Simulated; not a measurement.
# What other settings do to the phonons of H (Cmcm, 4 atoms in the cell)

Which inputs matter for the phonons of H (Cmcm, 4 atoms in the cell), and which break the run?

Calculated with an electronic-structure code; DFT r2SCAN, scalar-relativistic, plane waves, PAW.

## (1) Set-up

The structure is orthorhombic, space group Cmcm (No. 63). Conventional cell: a = 4.739 Å, b = 7.704 Å, c = 9.639 Å, α = 90.00°, β = 90.00°, γ = 90.00°. Nearest to H lie 1 H at 0.74 Å.

## (2) Linear response at the zone centre

The cell comes from relaxations at this level that are not shown. The zone centre comes first: it holds the modes that light can see, as far as symmetry allows. The response to a homogeneous field gives the Born charges and the dielectric tensor.

The input, input.yaml:

```yaml
crystal:
  lattice:
    - [2.3692825942, -3.8521786193, 0.0]
    - [2.3692825942, 3.8521786193, 0.0]
    - [0.0, 0.0, 9.6386993061]
  atoms:
    - { symbol: H, position: [0.5380033852, 0.4619966148, 0.976425055] }
    - { symbol: H, position: [0.4619966148, 0.5380033852, 0.023574945] }
    - { symbol: H, position: [0.4619966148, 0.5380033852, 0.476425055] }
    - { symbol: H, position: [0.5380033852, 0.4619966148, 0.523574945] }
kpoints:
  mp_grid: { grid: [8, 8, 4] }
hamiltonian:
  xc: r2scan
scf:
  occupations: { method: fixed }
output:
  eigenvalues: true
phonons:
  method: dfpt
  dielectric: true
  rigid_motions: translations
```

On the command line:

```bash
$ dft run input.yaml --threads 4 --pin off --max-ram 7168MiB --backend cpu --events-out ev --progress --plain --runs-dir out
```

The program printed:

```text
Engine: dft, aarch64-unknown-linux-gnu
Pseudopotentials: kind: paw
Pseudopotential: H, paw, valence charge 1, recommended cutoff 500 eV (meta_gga), H.paw
Functional definition: r2SCAN
  parameter k0 = 0.174
  parameter k1 = 0.065
  parameter a1 = 4.9479
  exchange = r2scan_x(k0 = k0, k1 = k1, a1 = a1)
  correlation = r2scan_c
Crystal: 4 atoms, lattice volume = 175.943 Å³
Basis set: ecut = 500 eV, 4501 PW (Γ), exchange–correlation on 180×180×360 points (125 copies of the dense FFT grid, shifted against one another)
Bands: 6, of which v1, the nominal top of the filled ones, is band 2 counted from 1 (1 counted from 0)
Symmetry: 8 space group operations
k-points: 132 of 256 (irreducible under 1 space group operation, time reversal used)
Non-local potential: H, projectors of the file, l = 0: 2, l = 1: 1
PAW form: soft (Blöchl's): semilocal exchange-correlation on the pseudo side does not see the compensation charge
PAW one-centre angular grid: H, 302 points (default); XC on 160 Gauss nodes
Initial density: superposition of atomic densities (neutral atoms: chi_scale 0, normalization atom), corrected by the library's trained network
Initial wavefunctions: pseudopotential atomic-orbital guess
Functional: x = r2scan, c = r2scan; τ floored in thin density (d = 2e-4 eV/Å³)
SCF iter   1: F=—  HF=-63.846017 eV  |F-HF|=—  |Δ(HF+E_count)|=         —  Δρ=8.84e-4  dr2=1.40e-3  dr2_τ=2.59e-2  ethr=1.77e-3  ⟨swp⟩=4.7  Hψ=5831  notcnv=0  defer=244
preconditioner: auto → none  [insulator: Δε(μ)=10.519 eV  Ē_g=12.019 eV  n_scr=4 (ndim 8)  ℏωp=5.6 eV  f_vac=0.565  ε∞_Penn≈1.2]
SCF iter   2: F=—  HF=-63.778393 eV  |F-HF|=—  |Δ(HF+E_count)|=   6.76e-2  Δρ=2.85e-4  dr2=4.86e-5  dr2_τ=1.90e-5  ethr=3.50e-5  ⟨swp⟩=4.0  Hψ=3178  notcnv=0  defer=264
SCF iter   3: F=—  HF=-63.778567 eV  |F-HF|=—  |Δ(HF+E_count)|=   1.74e-4  Δρ=1.35e-4  dr2=1.14e-5  dr2_τ=4.23e-6  ethr=1.22e-6  ⟨swp⟩=3.0  Hψ=1637  notcnv=0  defer=264
SCF iter   4: F=—  HF=-63.778661 eV  |F-HF|=—  |Δ(HF+E_count)|=   9.41e-5  Δρ=7.12e-6  dr2=1.31e-7  dr2_τ=1.82e-9  ethr=2.85e-7  ⟨swp⟩=3.0  Hψ=1609  notcnv=0  defer=264
SCF iter   5: F=—  HF=-63.778663 eV  |F-HF|=—  |Δ(HF+E_count)|=   1.63e-6  Δρ=1.51e-6  dr2=6.84e-9  dr2_τ=7.24e-11  ethr=3.28e-9  ⟨swp⟩=2.0  Hψ=1320  notcnv=0  defer=264
SCF iter   6: F=-63.778663 eV  HF=-63.778663 eV  |F-HF|=1.77e-9  |Δ(HF+E_count)|=   3.18e-8  Δρ=1.32e-7  dr2=3.29e-11  dr2_τ=2.01e-12  ethr=2.50e-12  ⟨swp⟩=9.0  Hψ=7188  notcnv=0
SCF 1 converged in 6 iterations: F = -63.778663 eV  dr2 = 3.29e-11
  greatest PAW one-centre occupation: 0.375 electrons in one spin orbital (limit 2), on the H atom at site 3 (counted from 0), in its partial waves of l = 0
NSCF: frozen V_eff on 2 k-points
DFPT response loops at Γ: preconditioner auto → none (the input reference at scf.mixing.eps_inf says where Resta's filter doesn't serve); β = 0.50; Broyden in place of MSR1
SCF converged after 6 iterations
Free energy (F): -63.778663 eV
Harris-Foulkes:  -63.778663 eV  (|F-HF|=1.77e-9)
Internal energy: -63.778663 eV  (E = F + TS)
E sigma→0 (E₀):  -63.778663 eV
Fermi energy:    -10.361257 eV
--- Per-component energies (eV) ---
  E_band       = -41.655896
  E_kinetic    = 54.163948
  E_local      = -126.145767  (includes V_loc(G=0)·N_el)
  E_nonlocal   = 6.874050
  E_hartree    = 36.863999
  E_xc         = -35.559148
  E_vxc        = -50.302796  (∫ρ·V_xc dr)
  E_paw        = -2.353554  (= ΣΔE_a)
  E_vpaw       = -3.070775  (= ΣTr[D̂ρ^β])
  E_aug_tail   = -0.001803  (compensation charges beyond the density's cutoff)
  E_vtau       = 3.099300  (kinetic-family band-sum trace: ∫τ·v_τ [+ j·A + Jᵃ·Aᵃ] dr)
  E_ewald      = 2.379612
  E_smearing   = -0.000000  (= −TS)
  E_closure    = 0.000000  (closes the sum)
  Σ components = -63.778663   (vs F -63.778663, Δ=0.00e0)
--- Band table (eV; the first three rows and the last of 132) ---
  k-point 0: bands = ["-10.5005", "-10.4645", "0.8514", "1.3673", "3.3300", "3.5614"]
  k-point 1: bands = ["-10.4952", "-10.4698", "0.9252", "1.2916", "3.3335", "3.4926"]
  k-point 2: bands = ["-10.4825", "-10.4825", "1.1073", "1.1073", "3.3831", "3.3831"]
  k-point 131: bands = ["-10.3753", "-10.3753", "1.2280", "1.2280", "3.4756", "3.4756"]
--- Phonons (Γ-DFPT): 3 representative perturbations + reference, on 132 of 256 k-points (Σ response iterations 15) ---
  k mesh reduced under 1 symmetry operation, with k and −k counted as one. Each operation leaves every solved perturbation unchanged. A smaller set is not considered because the functional reads the kinetic-energy density
  ASR residual: 1.336e-4 → 0.000e0 eV/Å²; symmetrization residual: 7.609e-7 eV/Å²
  ASR residual per site (eV/Å²): 1.34e-4 1.34e-4 1.34e-4 1.34e-4
  Γ frequencies (cm⁻¹): -15.11 -12.93 0.00 0.00 0.00 29.65 32.95 46.36 70.98 84.42 4440.16 4440.28
  ε∞ (high-frequency dielectric tensor):
        1.106988    -0.000000    -0.000000
       -0.000000     1.134168     0.000000
       -0.000000     0.000000     1.121217
  softest optical mode at Γ: -15.11 cm⁻¹; the repairs (sum rule, projections) moved no ω² at Γ by more than (6.21 cm⁻¹)²
  Born effective charges Z* (e; rows j = field, columns β = displacement):
    site 0:
         0.00000    0.00000    0.00000
         0.00000    0.00000   -0.00023
        -0.00000   -0.00022    0.00000
    site 1:
         0.00000    0.00000    0.00000
         0.00000    0.00000   -0.00023
        -0.00000   -0.00022    0.00000
    site 2:
         0.00000   -0.00000   -0.00000
        -0.00000    0.00000    0.00023
         0.00000    0.00022    0.00000
    site 3:
         0.00000   -0.00000   -0.00000
        -0.00000    0.00000    0.00023
         0.00000    0.00022    0.00000
  Z* charge neutrality: 1.867e-4 e pre-enforcement
  k-mesh period / interband length: 36.2 Å / 0.54 Å = 67.32 at k = (-0.5000, -0.5000, 0.0000), direct gap 11.285 eV — 14 or more, which is no proof of convergence
  optical modes at Γ without the LO–TO term, one row a degenerate level:
      ω (cm⁻¹)  modes    IR ((D/Å)²/amu)
        -15.11      1             0.0000
        -12.93      1             0.0000
         29.65      1             0.0000
         32.95      1             0.0000
         46.36      1             0.0000
         70.98      1             0.0000
         84.42      1             0.0000
       4440.16      1             0.0000
       4440.28      1             0.0000
  optical modes at Γ + LO–TO along q̂ = [1.0000, 0.0000, 0.0000]:
      ω (cm⁻¹)  modes    IR ((D/Å)²/amu)
        -15.11      1             0.0000
        -12.93      1             0.0000
         29.65      1             0.0000
         32.95      1             0.0000
         46.36      1             0.0000
         70.98      1             0.0000
         84.42      1             0.0000
       4440.16      1             0.0000
       4440.28      1             0.0000
  optical modes at Γ + LO–TO along q̂ = [0.0000, 1.0000, 0.0000]:
      ω (cm⁻¹)  modes    IR ((D/Å)²/amu)
        -15.11      1             0.0000
        -12.93      1             0.0000
         29.65      1             0.0000
         32.95      1             0.0000
         46.36      1             0.0000
         70.98      1             0.0000
         84.42      1             0.0000
       4440.16      1             0.0000
       4440.28      1             0.0000
  optical modes at Γ + LO–TO along q̂ = [0.0000, 0.0000, 1.0000]:
      ω (cm⁻¹)  modes    IR ((D/Å)²/amu)
        -15.11      1             0.0000
        -12.93      1             0.0000
         29.65      1             0.0000
         32.95      1             0.0000
         46.36      1             0.0000
         70.98      1             0.0000
         84.42      1             0.0000
       4440.16      1             0.0000
       4440.28      1             0.0000
```

Elapsed: 35 s, on 4 threads of Arm Neoverse V2, shared host; peak memory 1.9 GiB.

The column dr2 measures how far the density is from self-consistency, as an energy; F and HF (Harris–Foulkes) agree once it is small.

Numbers from this step:

- gap on the k-mesh: 11.21 eV
- volume per atom: 43.99 Å³
- sum-rule residual before enforcement: 1.34e-4 eV/Å²
- miss of the charge sum rule: 1.87e-4 e
- point group: mmm
- highest optical mode at the zone centre (no LO-TO term): 4440 cm⁻¹
- lowest optical zone-centre mode: -15.11 cm⁻¹
- mean high-frequency dielectric constant: 1.121
- largest Born charge (third of the trace): 0 e
- top of the zone-centre spectrum with the field: 4440 cm⁻¹

Patterns of degenerate modes are one choice out of their space. Modes at Γ (negative means imaginary):

```csv
mode,frequency (cm⁻¹),symmetry
1,-15.1,B1u
2,-12.9,Au
3,0.0,acoustic
4,0.0,acoustic
5,0.0,acoustic
6,29.6,B2u
7,33.0,B2g
8,46.4,B1g
9,71.0,B3g
10,84.4,Ag
11,4440.2,B3g
12,4440.3,Ag
```

Displacements in mode 1 (-15.1 cm⁻¹), the largest set to 1:
```
H1   0.00 -1.00  0.00
H2   0.00 -1.00  0.00
H3   0.00  1.00  0.00
H4   0.00  1.00  0.00
```

Displacements in mode 12 (4440.3 cm⁻¹), the largest set to 1:
```
H1   0.00  1.00  0.78
H2   0.00 -1.00 -0.78
H3   0.00 -1.00  0.78
H4   0.00  1.00 -0.78
```

Before it was imposed, the acoustic sum rule was missed by 1.3e-4 eV/Å² and the charge sum rule by 1.9e-4 e. Small misses are needed for a sound result but don't prove that mesh and cutoff are converged. The lowest optical mode is imaginary, 15.1i cm⁻¹, so the energy falls along it.

## (3) Phonons on a q mesh

The mesh has a single point along some directions, so zone-edge points there are not solved. Linear response on a 4×4×1 q mesh gives force constants as far as a supercell of that size would, and the tensors from the zone-centre run are typed in so that the long-range dipole term is interpolated apart.

input.yaml, the sections that differ from step 2:

```yaml
phonons:
  method: dfpt
  qmesh: [4, 4, 1]
  temperatures: { t_max: 1000, t_step: 50 }
  qpath:
    path:
      - [[0.0, 0.0, 0.0], [-0.5, 0.5, 0.0], [-0.34457164, 0.65542836, 0.0]]
      - [[0.34457164, 0.34457164, 0.0], [0.0, 0.0, 0.0], [0.0, 0.0, 0.5], [0.34457164, 0.34457164, 0.5]]
      - [[-0.34457164, 0.65542836, 0.5], [-0.5, 0.5, 0.5], [-0.5, 0.5, 0.0]]
      - [[0.0, 0.0, 0.0], [0.0, 0.5, 0.0], [0.0, 0.5, 0.5], [0.0, 0.0, 0.5], [-0.5, 0.5, 0.5]]
    npoints: 10
  non_analytic_term:
    high_frequency_dielectric_tensor: [[1.107, 0.0, 0.0], [0.0, 1.1342, 0.0], [0.0, 0.0, 1.1212]]
    born_effective_charges:
      - { species: H, tensor: [[0.0, 0.0, 0.0], [0.0, 0.0, -0.0002], [0.0, -0.0002, 0.0]] }
      - { species: H, tensor: [[0.0, 0.0, 0.0], [0.0, 0.0, -0.0002], [0.0, -0.0002, 0.0]] }
      - { species: H, tensor: [[0.0, 0.0, 0.0], [0.0, 0.0, 0.0002], [0.0, 0.0002, 0.0]] }
      - { species: H, tensor: [[0.0, 0.0, 0.0], [0.0, 0.0, 0.0002], [0.0, 0.0002, 0.0]] }
    source: "zone-centre run at this cell"
# crystal, kpoints, hamiltonian, scf, output: as in step 2
```

The program printed:

```text
Warning: phonons: the dynamical matrix that this run interpolates holds no multipole term above the dipole-dipole one, and a site of this crystal is no centre of inversion, so its interpolated transverse optical and acoustic branches and sound speeds can stay off near Gamma, and the density of states and the thermodynamics with them. What a run solves at a wave vector of phonons.qpoints, Gamma apart, where the deck admits one, is free of this, and under fd what a larger phonons.supercell samples
[...]
Crystal: 4 atoms, lattice volume = 175.943 Å³
Basis set: ecut = 500 eV, 4501 PW (Γ), exchange–correlation on 180×180×360 points (125 copies of the dense FFT grid, shifted against one another)
Bands: 6, of which v1, the nominal top of the filled ones, is band 2 counted from 1 (1 counted from 0)
Symmetry: 8 space group operations
k-points: 132 of 256 (irreducible under 1 space group operation, time reversal used)
[...]
SCF iter   1: F=—  HF=-63.846017 eV  |F-HF|=—  |Δ(HF+E_count)|=         —  Δρ=8.84e-4  dr2=1.40e-3  dr2_τ=2.59e-2  ethr=1.77e-3  ⟨swp⟩=4.7  Hψ=5831  notcnv=0  defer=244
[...]
SCF iter   7: F=-63.778663 eV  HF=-63.778663 eV  |F-HF|=9.81e-12  |Δ(HF+E_count)|=   2.10e-9  Δρ=2.45e-8  dr2=1.52e-12  dr2_τ=5.06e-14  ethr=1.00e-12  ⟨swp⟩=11.0  Hψ=7079  notcnv=0
SCF 1 converged in 7 iterations: F = -63.778663 eV  dr2 = 1.52e-12
[...]
NSCF: frozen V_eff on 63 k-points
[...]
SCF converged after 7 iterations
Free energy (F): -63.778663 eV
[...]
Internal energy: -63.778663 eV  (E = F + TS)
E sigma→0 (E₀):  -63.778663 eV
Fermi energy:    -10.361248 eV
[...]
--- Band table (eV; the first three rows and the last of 132) ---
[...]
ASR residual: 8.379e-5 → 0.000e0 eV/Å²; symmetrization residual: 7.548e-7 eV/Å²
  ASR residual per site (eV/Å²): 8.38e-5 8.38e-5 8.38e-5 8.38e-5
[...]
--- Phonons (arbitrary-q DFPT): 7 irreducible q on the 4×4×1 mesh ---
  q = [0.0000, 0.0000, 0.0000] (star 1, of the zone-centre solve; hermiticity 6.62e-8, symmetrization 3.25e-10): -15.12 -12.94 -0.00 -0.00 0.01 29.65 32.89 46.32 70.95 84.39 4440.16 4440.29
  q = [0.0000, 0.2500, 0.0000] (star 4, 3 solved perturbations on 256 of 256 k-point pairs: no pair is spared here; hermiticity 3.08e-8, symmetrization 6.23e-16): -29.58 -7.73 -2.38 12.61 18.21 20.04 29.32 51.98 64.24 83.19 4440.24 4440.50
[...]
sum rule: each row above includes the acoustic sum rule's correction from the zone centre's row sums; it moved no ω² by more than (4.76 cm⁻¹)²
  mesh force constants: q→R imaginary residual 0.00e0; ASR residual 8.379e-5 → 0.000e0 eV/Å²; symmetrization residual 1.421e-14 eV/Å²
  interpolated dispersion: 115 rows × 12 modes
  density of states and harmonic sums: on the 16×16×7 q-mesh, interpolated from the force constants of a 4×4×1 supercell (with the dipole–dipole term of supplied tensors)
  largest difference from the sums on the solved wave vectors: F 2.67e-2 eV, S 3.04e-5 and C_V 2.78e-6 eV/K
  zero-point energy: 0.566805 eV/cell   skipped modes (ω ≤ 0): 801, of them read as no rigid motion or as one in doubt: 798 (2.704e0 modes/cell left out, lowest -61.35 cm⁻¹)   left out of the sums: 2.25e-1 of the cell's modes: C_V's classical limit lies that fraction below 3 k_B per atom; for a crystal, a wire or a layer, F and S can be off by more, and a phonons.interpolated_qmesh denser along its periods is the remedy for the sampling
```

Elapsed: 2.4 min, on 4 threads; peak memory 2 GiB; 9.3 min of CPU time.

Numbers from this step:

* sum-rule residual before enforcement: 8.38e-5 eV/Å²
* lowest optical zone-centre mode: -15.12 cm⁻¹
* lowest mode on the q mesh (acoustic modes at Γ apart): -61.35 cm⁻¹
* highest frequency at a solved wavevector (no LO-TO term at Γ): 4441 cm⁻¹

Frequencies (cm⁻¹) solved at each irreducible wavevector; negative means imaginary. Frequencies by wavevector, by row:

| q in reciprocal lattice units | star | mode 1 | mode 2 | mode 3 | mode 4 | mode 10 | mode 11 | mode 12 |
| --- | --- | --- | --- | --- | --- | --- | --- | --- |
| 0 0 0 | 1 | -15.1 | -12.9 | 0 | 0 | 84.4 | 4440 | 4440 |
| 0 0.25 0 | 4 | -29.6 | -7.7 | -2.4 | 12.6 | 83.2 | 4440 | 4440 |
| 0 -0.5 0 | 2 | -60.3 | -11.8 | 10.5 | 18 | 92.3 | 4440 | 4441 |
| 0.25 0.25 0 | 2 | -18.7 | -14.5 | 15.3 | 20.5 | 67.9 | 4440 | 4441 |
| 0.25 -0.5 0 | 4 | -57.7 | -18.7 | 12.1 | 18.6 | 72.7 | 4441 | 4441 |
| 0.25 -0.25 0 | 2 | -38 | -21.6 | -21.6 | 14.8 | 77.7 | 4440 | 4441 |
| -0.5 -0.5 0 | 1 | -61.4 | -51.7 | -50.1 | -6 | 69.8 | 4441 | 4441 |

Symmetry leaves 7 wavevectors to solve. The lowest mode among them, the acoustic zeros apart, lies at q = (-0.5, -0.5, 0) and is imaginary, 61.4i cm⁻¹, so the energy falls along it.

## (4) Test: Raman on, field off

The change under test: Raman on, field off. Against the base run the input also has no q mesh and a cap on SCF iterations.

input.yaml, the sections that differ from step 3:

```yaml
scf:
  occupations: { method: fixed }
  max_iter: 90
phonons:
  method: dfpt
  dielectric: false
  raman: true
# crystal, kpoints, hamiltonian, output: as in step 3
```

The program printed:

```text
Error: invalid value for `phonons.raman`: set without dielectric: true under method: dfpt — Raman tensors are formed of the response to a field; remove raman, or set dielectric: true
```

The job ended after 0.01 s (4 threads; peak memory 0.12 GiB).

The input was rejected at the start.

The program's message: “Error: invalid value for `phonons.raman`: set without dielectric: true under method: dfpt — Raman tensors are formed of the response to a field; remove raman, or set dielectric: true”

The fault put into the input: Raman tensors without the field response.

## (5) Test: first element's mass doubled

The change under test: first element's mass doubled. Force constants stay, and frequencies scale with the masses. Against the base run the input also has a 2×2×1 q mesh and no typed dielectric and Born tensors.

input.yaml, the sections that differ from step 4:

```yaml
scf:
  occupations: { method: fixed }
phonons:
  method: dfpt
  qmesh: [2, 2, 1]
  temperatures: { t_max: 1000, t_step: 50 }
  qpath:
    path:
      - [[0.0, 0.0, 0.0], [-0.5, 0.5, 0.0], [-0.34457164, 0.65542836, 0.0]]
      - [[0.34457164, 0.34457164, 0.0], [0.0, 0.0, 0.0], [0.0, 0.0, 0.5], [0.34457164, 0.34457164, 0.5]]
      - [[-0.34457164, 0.65542836, 0.5], [-0.5, 0.5, 0.5], [-0.5, 0.5, 0.0]]
      - [[0.0, 0.0, 0.0], [0.0, 0.5, 0.0], [0.0, 0.5, 0.5], [0.0, 0.0, 0.5], [-0.5, 0.5, 0.5]]
    npoints: 10
  masses: [{ species: H, mass: 2.016 }]
# crystal, kpoints, hamiltonian, output: as in step 4
```

The program printed:

```text
[...]
Crystal: 4 atoms, lattice volume = 175.943 Å³
Basis set: ecut = 500 eV, 4501 PW (Γ), exchange–correlation on 180×180×360 points (125 copies of the dense FFT grid, shifted against one another)
Bands: 6, of which v1, the nominal top of the filled ones, is band 2 counted from 1 (1 counted from 0)
Symmetry: 8 space group operations
k-points: 132 of 256 (irreducible under 1 space group operation, time reversal used)
[...]
SCF iter   1: F=—  HF=-63.846017 eV  |F-HF|=—  |Δ(HF+E_count)|=         —  Δρ=8.84e-4  dr2=1.40e-3  dr2_τ=2.59e-2  ethr=1.77e-3  ⟨swp⟩=4.7  Hψ=5831  notcnv=0  defer=244
[...]
SCF iter   7: F=-63.778663 eV  HF=-63.778663 eV  |F-HF|=9.81e-12  |Δ(HF+E_count)|=   2.10e-9  Δρ=2.45e-8  dr2=1.52e-12  dr2_τ=5.06e-14  ethr=1.00e-12  ⟨swp⟩=11.0  Hψ=7079  notcnv=0
SCF 1 converged in 7 iterations: F = -63.778663 eV  dr2 = 1.52e-12
[...]
SCF converged after 7 iterations
Free energy (F): -63.778663 eV
[...]
Internal energy: -63.778663 eV  (E = F + TS)
E sigma→0 (E₀):  -63.778663 eV
Fermi energy:    -10.361248 eV
[...]
--- Band table (eV; the first three rows and the last of 132) ---
[...]
ASR residual: 8.409e-5 → 0.000e0 eV/Å²; symmetrization residual: 1.621e-7 eV/Å²
  ASR residual per site (eV/Å²): 8.41e-5 8.41e-5 8.41e-5 8.41e-5
[...]
--- Phonons (arbitrary-q DFPT): 3 irreducible q on the 2×2×1 mesh ---
[...]
interpolated dispersion: 114 rows × 12 modes
[...]
```

Run time: 50 s. Hardware: 4 threads; peak memory 1.9 GiB; 3.3 min of CPU time.

This step gave:

```
sum-rule residual before enforcement                          : 8.41e-5 eV/Å²
highest optical mode at the zone centre (no LO-TO term)       : 3140 cm⁻¹
lowest optical zone-centre mode                               : -10.71 cm⁻¹
lowest mode on the q mesh (acoustic modes at Γ apart)         : -43.38 cm⁻¹
highest frequency at a solved wavevector (no LO-TO term at Γ) : 3141 cm⁻¹
```

Frequencies (cm⁻¹) solved at each irreducible wavevector; negative means imaginary. Frequencies by wavevector, by row:

```
q in reciprocal lattice units  star  mode 1  mode 2  mode 3  mode 4  mode 10  mode 11  mode 12
                        0 0 0     1   -10.7    -9.2       0       0     59.7     3140     3140
                     0 -0.5 0     2   -42.6    -8.4     7.4    12.7     65.3     3140     3140
                  -0.5 -0.5 0     1   -43.4   -36.6   -35.5    -4.3     49.4     3140     3141
```

With first element's mass doubled the lowest optical mode at Γ goes from -15.1 to -10.7 cm⁻¹ and the highest from 4440.3 to 3139.8 cm⁻¹.

(Part 1 of 2 ends here.)

[Logs are printed without paths, hosts, clocks, repeated set-up lines and the standing remarks that a program may print on its own settings, such as how far it seeks lower states.]

[Hosts, paths, dates, database ids (printed as entryN), source tags and the programs' standing remarks are cut or masked in the printed files.]
